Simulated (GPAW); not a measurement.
Consider MgSe (F-43m).

```
Se Mg
1.0
     0.00000    2.96893    2.96893
     2.96893    0.00000    2.96893
     2.96893    2.96893    0.00000
Se Mg
1 1
Direct
  0.75000 0.75000 0.75000
  0.00000 0.00000 0.00000
```

Absorber: atom 1, with 4 Mg at 2.57 Å (tetrahedral, site symmetry -43m). Method: GPAW, LDA, full core hole (charged cell), 12-atom cell with 7.3 Å between holes, 3×2×3 k points, dipole transitions, Gaussian full width 2.33 eV up to 4 eV, rising linearly to 3.5 eV at 25 eV.

**Question.** Where do the maxima of the Se K edge fall?

Main maxima up to 30 eV above the zero (height): 4.6 eV (1.55) and 16.2 eV (1.14). A K edge sees empty p states on the absorber. 

The Se K spectrum (energy from the lowest empty level; intensity scaled to a mean of 1 over the first 20 eV):

| E (eV) | intensity |
| --- | --- |
| -2.0 | 0.00 |
| -1.4 | 0.00 |
| -0.8 | 0.01 |
| -0.2 | 0.04 |
| 0.4 | 0.12 |
| 1.0 | 0.30 |
| 1.6 | 0.57 |
| 2.2 | 0.89 |
| 2.8 | 1.18 |
| 3.4 | 1.39 |
| 4.0 | 1.51 |
| 4.6 | 1.55 |
| 5.2 | 1.50 |
| 5.8 | 1.39 |
| 6.4 | 1.25 |
| 7.0 | 1.13 |
| 7.6 | 1.02 |
| 8.2 | 0.90 |
| 8.8 | 0.77 |
| 9.4 | 0.69 |
| 10.0 | 0.67 |
| 10.6 | 0.72 |
| 11.2 | 0.81 |
| 11.8 | 0.92 |
| 12.4 | 1.01 |
| 13.0 | 1.06 |
| 13.6 | 1.07 |
| 14.2 | 1.07 |
| 14.8 | 1.09 |
| 15.4 | 1.11 |
| 16.0 | 1.13 |
| 16.6 | 1.13 |
| 17.2 | 1.09 |
| 17.8 | 1.03 |
| 18.4 | 0.99 |
| 19.0 | 0.97 |
| 19.6 | 0.96 |
| 20.2 | 0.95 |
| 20.8 | 0.95 |
| 21.4 | 0.95 |
| 22.0 | 0.95 |
| 22.6 | 0.96 |
| 23.2 | 0.96 |
| 23.8 | 0.94 |
| 24.4 | 0.91 |
| 25.0 | 0.85 |
| 25.6 | 0.77 |
| 26.2 | 0.69 |
| 26.8 | 0.63 |
| 27.4 | 0.59 |
| 28.0 | 0.57 |
| 28.6 | 0.57 |
| 29.2 | 0.59 |
| 29.8 | 0.62 |
| 30.4 | 0.66 |
| 31.0 | 0.69 |
| 31.6 | 0.70 |

The script folds with a Gaussian, whereas the core hole's own line is a Lorentzian, so the onset is too steep and the first peak too high. The mesh is coarse (0.46 Å⁻¹ between points), so small maxima may be mesh ripples. The structure is a computed Materials Project entry and may be a hypothetical form.

Wall times of the underlying runs (GPAW, LDA, MgSe, cutoff 430 eV), all on 4 MPI ranks of Arm Neoverse V2, shared host:

| run | atoms | k-mesh | spectrum's k-mesh | empty bands | core hole | wall time |
| --- | --- | --- | --- | --- | --- | --- |
| SCF | 2 | 7×7×7 | – | – | – | 3.9 s |
| core-level spectrum | 12 | 2×2×2 | 3×2×3 | 189 | FCH | 2.5 min |

[Banner, clock and machine lines of the logs are left out without a mark of their own.]

[Logs are printed without paths, hosts, clocks, repeated set-up lines and the standing remarks that a program may print on its own settings, such as how far it seeks lower states.]

[Hosts, paths, dates, database ids (printed as entryN), source tags and the programs' standing remarks are cut or masked in the printed files.]

[Lists of maxima count a maximum above −3 eV only where it reaches 4 % of the highest in the window and stands out from its surroundings by 2 % of it (1.5 % where it reaches 55 %); shoulders and weaker maxima are passed over, and of the rest the first, up to two pre-edge ones and the few strongest are named.]
